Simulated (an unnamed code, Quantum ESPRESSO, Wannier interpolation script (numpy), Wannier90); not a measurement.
# Do two codes agree on the Hall response of Fe4N?, part 2 of 2

The same cell of Fe4N goes through two programs. Which numbers are robust?

unnamed code, and Quantum ESPRESSO with Wannier90; PBE, plane waves, spinors with spin–orbit coupling; Wannier interpolation.

So far, Hall vector (S/cm): step 4 (sums over the zone) -1050.

**7. The interface to Wannier90**

Level of this step: PBE plane-wave DFT on spinors with spin-orbit coupling, PseudoDojo norm-conserving fully relativistic potentials; Wannier functions (Quantum ESPRESSO).

Overlaps between neighbouring points give spreads and the position operator; the spin matrices serve the spin current.

Input file pw2wan.in:

```
&inputpp
  outdir = './tmp', prefix = 'w', seedname = 'w'
  write_mmn = .true., write_amn = .true., write_spn = .true., spn_formatted = .true.
/
```

Launch:

```console
$ OMP_NUM_THREADS=1 mpirun -n 4 pw2wannier90.x -in pw2wan.in > pw2wannier90.out
```

Log:

```text
[excerpt: banner, timings and solver notes left out]
[banner, memory and clock lines left out]
     Reading nscf_save data
     ./tmp/w.save/
     IMPORTANT: XC functional enforced from input :
     Exchange-correlation= PBE
                           (   1   4   3   4   0   0   0)
     Any further DFT definition will be discarded
     Please, verify this is what you really want
     Reading collected, re-writing distributed wavefunctions
      Spin CASE ( non-collinear )
  Wannier mode is: standalone
  -----------------
  *** Reading nnkp
  -----------------
[...]
0.000000    0.500000    0.500000  1  1  1    1.000000
[... cut ...]
  *** Compute  A projections
  Number of local k points =       64
  AMN calculated
  ---------------
  *** Compute  M
  ---------------
  Number of local k points =       64
  MMN calculated
  ------------------
  *** Compute  Spin
  ------------------
  Number of local k points =       64
  SPIN calculated
  *** Orbital terms are not computed
  *** SHC terms are not computed
  ----------------
  *** Write bands
  ----------------
  *** Plot info is not printed
  *** Parity info is not printed
  ------------
  *** Stop pp
  ------------
     Internal routines:
     Internal routines:
```

**8. Subspace and localisation**

Wannier90 first disentangles the subspace, then fixes the gauge.

Input file w.win:

```
num_wann = 80
num_bands = 162
exclude_bands = 1-32
dis_win_max = 71.98
dis_froz_max = 22.11
dis_num_iter = 200
dis_conv_tol = 1e-7
dis_mix_ratio = 0.8
num_iter = 200
conv_tol = 1e-6
conv_window = 4
num_print_cycles = 50
guiding_centres = true
spinors = true
spn_formatted = true
write_u_matrices = true
begin projections
f=0.000000,0.500000,0.500000:s;p;d
f=0.500000,0.500000,0.000000:s;p;d
f=0.500000,0.000000,0.500000:s;p;d
f=0.000000,0.000000,0.000000:s;p;d
f=0.500000,0.500000,0.500000:s;p
end projections
begin unit_cell_cart
ang
 3.67367300 0.00000000 0.00000000
 0.00000000 3.67367300 0.00000000
 0.00000000 0.00000000 3.67367300
end unit_cell_cart
begin atoms_frac
Fe 0.00000000 0.50000000 0.50000000
Fe 0.50000000 0.50000000 0.00000000
Fe 0.50000000 0.00000000 0.50000000
Fe 0.00000000 0.00000000 0.00000000
N 0.50000000 0.50000000 0.50000000
end atoms_frac
mp_grid = 4 4 4
begin kpoints
 0.0000000000 0.0000000000 0.0000000000
 0.0000000000 0.0000000000 0.2500000000
 0.0000000000 0.0000000000 0.5000000000
 ... (the rest of the uniform mesh)
end kpoints
```

Launch:

```console
$ OMP_NUM_THREADS=1 mpirun -n 4 wannier90.x w > wannier90.out
```

Log:

```text
[excerpt: banners, tables of k-points and intermediate centres left out]
                                    SYSTEM
                                    ------
                              Lattice Vectors (Ang)
                    a_1     3.673673   0.000000   0.000000
                    a_2     0.000000   3.673673   0.000000
                    a_3     0.000000   0.000000   3.673673
                   Unit Cell Volume:      49.57943  (Ang^3)
                        Reciprocal-Space Vectors (Ang^-1)
                    b_1     1.710328   0.000000   0.000000
[...]
 All done: wannier90 exiting
```

Read from the output:

| Quantity | Value |
| --- | --- |
| gauge-invariant spread | 41.09 Å² |
| diagonal spread | 0.002164 Å² |
| off-diagonal spread | 12.16 Å² |
| total spread | 53.26 Å² |

Interpolated by postw90 (geninterp) along a path through the zone, the model misses the run's bands near the Fermi energy by 7.1 meV r.m.s. (92 meV at most).

**9. Sums over the zone**

The same sums are made on Wannier90's model.

A script takes Wannier90's subspace and gauge as they are, with no iterations of its own, and reads the exact spin matrices. Pairs of states closer than 0.02 eV are damped in the spin and orbital sums (the key broadening serves the optics alone). Meshes are rounded to multiples of the Wannier mesh, and the results are averaged over the point group, which imposes its zeros and equalities. The key l_leaves_out drops the listed p shells from the orbital operator. Vectors are given as (σ_yz, σ_zx, σ_xy). The axis is that of the majority spin, which the programs print as a positive magnetization (up less down electrons); the magnetic moment of electrons points against their spin, so papers that count along it give the other sign.

Input file berry.in:

```
seed = w
model = wannier90
reduce_mesh = true
fermi_energy = 19.10597
temperature = 300
threads = 4
electrons = 37
moments = 1.136 1.135 1.135  1.135 1.135 1.136  1.135 1.136 1.135  1.540 1.540 1.540  0.019 0.019 0.019
meshes = 16 16 16  40 40 40  56 56 56
outer_window = 0.5 71.98
frozen_window = 0.5 22.11
l_leaves_out = 2 5 8 11  # p shells of the metals
broadening = 0.2
plane = -0.5 -0.0 -0.5  1 0 0  0 0 1
plane_points = 61
node_window = 0.2
node_mesh = 10
```

Launch:

```console
$ python berry.py berry.in
```

Log:

```text
Wannier interpolation of Berry-phase quantities

 bands 162, functions 80, k-points 64 (4 4 4), neighbours 6
 states in the outer window: 152 to 161; frozen: 48 to 51
 subspace: Omega_I = 41.0922 A^2 [...]; least singular value of the projections 2.39e-01; [...]; share on the trial orbitals 0.9876
 total spread 53.2564 A^2
   n      centre (A)                     spread (A^2)
   1    0.2550    1.4840    1.3879     0.8579
   2    0.2311    1.3029    1.9973     0.8012
   3    0.1599    1.6619    2.4340     0.8313
   4    0.1049    1.7359    1.2147     0.8090
   5   -0.5390    1.7011    1.7236     0.8679
   6   -0.5223    1.6713    1.9116     0.8437
[...]
sums are averaged over 12 operations of the point group (6 with time reversal)
 Fermi level of the model for 37 electrons at 300 K: 19.1194 eV (+13 meV from the typed one)
 model ready after 32 s

 anomalous Hall conductivity at the Fermi level (S/cm)
   mesh            T = 0: yz          zx          xy    |  T: yz          zx          xy       seconds   points summed
   16   16   16       -736.5      -736.5      -736.5  |      -941.2      -941.2      -941.2      22.2      4096
   40   40   40      -1297.1     -1297.1     -1297.1  |     -1062.7     -1062.7     -1062.7      40.1      7424
   56   56   56      -1126.0     -1126.0     -1126.0  |     -1004.1     -1004.1     -1004.1      99.9     18432
 mesh 16 16 16: spin Hall z:xy x:yz y:zx    -102.5    -102.5    -102.5; orbital    2097.1    2097.1    2097.1; Nernst  -4.173  -4.173  -4.173
 mesh 40 40 40: spin Hall z:xy x:yz y:zx     -74.5     -74.5     -74.5; orbital    2102.4    2102.4    2102.4; Nernst  -2.841  -2.841  -2.841
 mesh 56 56 56: spin Hall z:xy x:yz y:zx     -78.6     -78.6     -78.6; orbital    2084.6    2084.6    2084.6; Nernst  -2.957  -2.957  -2.957
 largest part removed by the averaging on the shifted mesh 16 16 16 (noise of model and mesh): ahc 96, shc 70, ohc 182

 at the Fermi level, T = 300 K: states below 37.000, density of states 6.820 /eV a cell
 anomalous Nernst conductivity yz zx xy (A/(m K)):    -2.957    -2.957    -2.957
 plasma energies xx yy zz (eV):    4.113    4.113    4.113
 spin moment of the model (muB):    5.392    5.392    5.392
 orbital moment about the atoms (muB):   0.1658   0.1658   0.1658
 spin Hall conductivity ((hbar/e) S/cm); rows current, columns field
   x         0.0       73.2      -73.2
           -62.9       18.2      -78.6
            62.9       78.6      -18.2
   y       -18.2       62.9       78.6
           -73.2        0.0       73.2
           -78.6      -62.9       18.2
   z        18.2      -78.6      -62.9
            78.6      -18.2       62.9
            73.2      -73.2        0.0
 orbital (atom-centred) Hall conductivity ((hbar/e) S/cm); rows current, columns field
   x         0.0      -19.7       19.7
             7.8        6.4     2084.6
            -7.8    -2084.6       -6.4
   y        -6.4       -7.8    -2084.6
            19.7        0.0      -19.7
          2084.6        7.8        6.4
   z         6.4     2084.6        7.8
         -2084.6       -6.4       -7.8
           -19.7       19.7        0.0
[...]
curvature map on 61 x 61 points: largest |Omega| x y z (A^2)     1468.6      233.4     1475.6

 touching points of neighbouring bands within 0.2 eV: 40 found (36 s; the search isn't exhaustive)
    k (fractional)              lower band  E-EF (eV)  Chern number
   0.0011  -0.0007  -0.0004       38       0.158 line or unresolved
  -0.2067  -0.1491  -0.2079       37       0.048 line or unresolved
   0.2379  -0.1954   0.1833       36       0.061 line or unresolved
   0.0366   0.3106   0.4249       36      -0.119 line or unresolved
  -0.2243   0.2219   0.2234       36       0.067 line or unresolved
   0.2213   0.2199  -0.2205       36       0.067 line or unresolved
  -0.1900  -0.1855   0.2039       37       0.078 line or unresolved
  -0.2334  -0.1361   0.2005       37       0.038 line or unresolved
   0.2102  -0.2807  -0.0941       37       0.002 line or unresolved
   0.1246  -0.1639  -0.1507       38       0.149 line or unresolved
   0.2518  -0.1788  -0.1861       37       0.073 line or unresolved
  -0.1902   0.2877   0.1386       37       0.053 line or unresolved
   0.2219   0.2207   0.2153       36       0.069 line or unresolved
   0.4397   0.0287   0.3067       36      -0.122 line or unresolved
  -0.0338   0.0429  -0.2337       38       0.174 line or unresolved
   0.2052  -0.1515  -0.2137       37       0.053 line or unresolved
   0.2942   0.1378  -0.1908       37       0.054 line or unresolved
   0.3377  -0.1840   0.1054       37       0.070 line or unresolved
   0.4187   0.3043   0.1994       36      -0.098 line or unresolved
  -0.1958   0.1595   0.2720       37       0.058 line or unresolved
   0.3162   0.3161   0.3157       37      -0.004       +1
  -0.4999  -0.1431   0.4699       37      -0.011 line or unresolved
   0.1116   0.3366  -0.1804       37       0.075 line or unresolved
  -0.1723  -0.1360   0.0991       38       0.163 line or unresolved
   0.0008   0.4156   0.2944       36      -0.083 line or unresolved
  -0.1383  -0.3733  -0.1400       37       0.119 line or unresolved
  -0.1453   0.4972   0.4650       37      -0.015 line or unresolved
   0.1722  -0.3678  -0.0890       38       0.099 line or unresolved
  -0.0749  -0.3709   0.1792       38       0.094 line or unresolved
  -0.0904  -0.2636  -0.2663       38       0.023 line or unresolved
  -0.3676  -0.0830   0.1763       38       0.094 line or unresolved
  -0.0827   0.1750  -0.3662       38       0.092 line or unresolved
  -0.2721  -0.0875  -0.2618       38       0.023 line or unresolved
   0.4926   0.4769  -0.1384       37       0.001 line or unresolved
   0.4747   0.4977  -0.1394       37      -0.002 line or unresolved
  -0.1344   0.4839   0.4996       37       0.008 line or unresolved
  -0.2810  -0.2833   0.4061       38       0.030       +1
  -0.1412  -0.1357   0.4140       37       0.164 line or unresolved
  -0.4405   0.2877   0.0007       36      -0.083 line or unresolved
   0.4987  -0.2825  -0.2820       37      -0.084       -1

 done after 263 s
```

The job ended after 4.4 min (4 threads; peak memory 1.1 GiB).

The model follows the run's bands within 1.5 eV of the Fermi energy to 7.1 meV r.m.s. and 92 meV at worst, inside the 50 and 400 meV that were set as limits.

On the meshes from coarse to fine the Hall conductivity along the spin axis at 300 K reads -1630, -1841 and -1739 S/cm. The last step changes it by about 6 %.

**10. Side by side**

Potentials: norm-conserving in the unnamed code, norm-conserving in Quantum ESPRESSO (the same PseudoDojo files). Cutoffs 980 and 1047.6 eV, self-consistent meshes 6×6×6 and 6×6×6, smearing 0.05 and 0.05 eV.

| quantity | unnamed code | Quantum ESPRESSO |
| --- | --- | --- |
| Hall conductivity along the spin axis (S/cm) | -1819 | -1739 |
| miss along the path near the Fermi energy, r.m.s. (eV) | 0.004735 | 0.0071 |

The runs together, line yz. The anomalous Hall conductivity, yz by shift of the Fermi energy, zero at the neutral filling:

| shift of the Fermi energy (eV) | unnamed code (S/cm) | Quantum ESPRESSO (S/cm) |
| --- | --- | --- |
| -1.50 | -231 | -204 |
| -1.35 | -572 | -569 |
| -1.20 | -102 | -102 |
| -1.05 | -21.8 | 22.4 |
| -0.95 | -265 | -175 |
| -0.80 | -173 | -188 |
| -0.65 | -456 | -316 |
| -0.50 | -47.2 | -52.8 |
| -0.35 | -197 | -199 |
| -0.20 | -694 | -706 |
| -0.05 | -1170 | -1180 |
| 0.00 | -1050 | -1004 |
| 0.05 | -887 | -778 |
| 0.20 | -524 | -470 |
| 0.35 | -509 | -391 |
| 0.50 | -629 | -319 |
| 0.65 | -604 | -469 |
| 0.80 | -332 | -346 |
| 0.95 | -341 | -366 |
| 1.05 | -251 | -228 |
| 1.20 | -32.5 | -83.7 |
| 1.35 | -412 | -546 |
| 1.50 | -36.9 | -7.4 |

**11. A check by hand**

The volume an atom is 9.92 Å³, and its cube root, d = 2.15 Å, serves as a length scale. One conductance quantum over that length gives (e²/h)/d = 3.874×10⁻⁵ S / 2.15×10⁻⁸ cm = 1802 S/cm. The computed -1739 S/cm is -0.97 of that. For a sample with a resistivity of 50 μΩ cm (σ = 2×10⁴ S/cm, a value assumed for the example) the Hall angle would be -1739/20000 = -8.7 %.

**12. Summary of results**

| Property | Result |
| --- | --- |
| Hall conductivity along the spin axis, the unnamed code | -1819 S/cm |
| Hall conductivity along the spin axis, Quantum ESPRESSO | -1739 S/cm |

In words: The Hall conductivities, -1819 and -1739, differ by 4.4 % of the larger, which lies inside the last mesh step of the sums (401), so no difference between the programs is shown. In doubt for the unnamed code: the Hall value (not converged in the mesh). A shift of the Fermi energy by ±0.1 eV moves the largest component of the unnamed-code model between -1174 and -729 S/cm. Over the scan the two curves (yz) lie furthest apart at a shift of -0.60 eV (-294 against 43.6), which is 29 % of the larger curve's peak. Both models are summed by one script on like meshes, so this tests the states and the Wannier functions, not the sum. The spin operators differ too: projected for the unnamed code, exact for Quantum ESPRESSO. postw90, at 0 K, on coarse meshes and at the typed Fermi energy, gives a Hall vector of (-635, -610, -524) S/cm on 12×12×12; sums at 0 K on such meshes scatter widely, and this one lies far from the dense value. The self-consistent runs give net moments of 9.29 and 9.30 μB a cell. No headline spin Hall value is taken, since the listed components don't have their spin along these moments. Only the intrinsic part is computed; wherever there are carriers, scattering adds side-jump and skew parts of either sign. The typed magnetic state was kept; it was not shown to be the lowest, and a real sample may order otherwise. The cell comes from a database of computed structures and need not be a phase that has been made.

[Logs and program files are shortened in this print: banners, set-up blocks, solver, clock and traceback lines can be left out without a mark of their own.]

[Logs are printed without paths, hosts, clocks, repeated set-up lines and the standing remarks that a program may print on its own settings, such as how far it seeks lower states.]

[Hosts, paths, dates, database ids (printed as entryN), source tags and the programs' standing remarks are cut or masked in the printed files.]

[Where a cell is said to come from a database of computed structures, the database is the Materials Project.]

[Lattice constants of own cells that a recipe calls measured were typed without a cited source.]

[This study's Quantum ESPRESSO runs used version 7.5.]
